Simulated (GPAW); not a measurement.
Entries from a set of simulations; values are calculated unless marked as measured.

```cif
data_ago
_symmetry_space_group_name_H-M 'I4_1/a:1'
_symmetry_Int_Tables_number 88
_cell_length_a 6.8330
_cell_length_b 6.8330
_cell_length_c 9.1220
_cell_angle_alpha 90.000
_cell_angle_beta 90.000
_cell_angle_gamma 90.000
_cell_volume 425.91
loop_
_atom_site_label
_atom_site_type_symbol
_atom_site_symmetry_multiplicity
_atom_site_Wyckoff_symbol
_atom_site_fract_x
_atom_site_fract_y
_atom_site_fract_z
_atom_site_occupancy
Ag1 Ag 8 d 0.25000 0.50000 0.87500 1
Ag2 Ag 8 c 0.25000 0.50000 0.37500 1
O1 O 16 f 0.23700 0.57980 0.16220 1
_calc_subject 'Near-edge structure at the Ag L₃ edge of AgO (I4_1/a)'
_calc_method 'X-ray absorption from dipole matrix elements to empty bands, plane-wave PAW LDA (and 1 further level or step)'
_calc_program 'GPAW 26.7.0'
_calc_settings_of_one_run 'absorber element Ag, edge L3, core hole XCH, cutoff 500 eV, 4×4×4 k-mesh, smearing width 0.1 eV, charge keyword -1 e, hole distance 6.644 Å, k mesh spectrum 4×4×4, empty bands 129, core width tabulated 2.4 eV'
_calc_cost '5 runs, 29 min in all on 4 MPI ranks of Arm Neoverse V2, shared host (the runs of this entry)'
_calc_notes '1 further run of this session is left out of this account as redundant. Only the L₃ part is meant: spin–orbit coupling of the core level isn’t computed and the L₂ copy isn’t added. The script folds with a Gaussian, whereas the core hole’s own line is a Lorentzian, so the onset is too steep and the first peak too high. The unit cell’s mesh shows no gap over 0.35 eV. That is right for a metallic compound; for a small-gap or correlated insulator it would be the fault of the functional or of the assumed magnetic order, and the hole would be screened too well. The structure is a published determination, not relaxed.'
_calc_absorber_and_edge 'Ag L₃, atom 1 of the ground-state input (counted from 1)'
_calc_surroundings '2 O at 2.17 Å (linear, site symmetry -1)'
_calc_highest_intensity_below_24_ev '17.6 eV above the zero, height 2.05'
```

[Logs are printed without paths, hosts, clocks, repeated set-up lines and the standing remarks that a program may print on its own settings, such as how far it seeks lower states.]

[Hosts, paths, dates, database ids (printed as entryN), source tags and the programs' standing remarks are cut or masked in the printed files.]

[Lists of maxima count a maximum above −3 eV only where it reaches 4 % of the highest in the window and stands out from its surroundings by 2 % of it (1.5 % where it reaches 55 %); shoulders and weaker maxima are passed over, and of the rest the first, up to two pre-edge ones and the few strongest are named.]
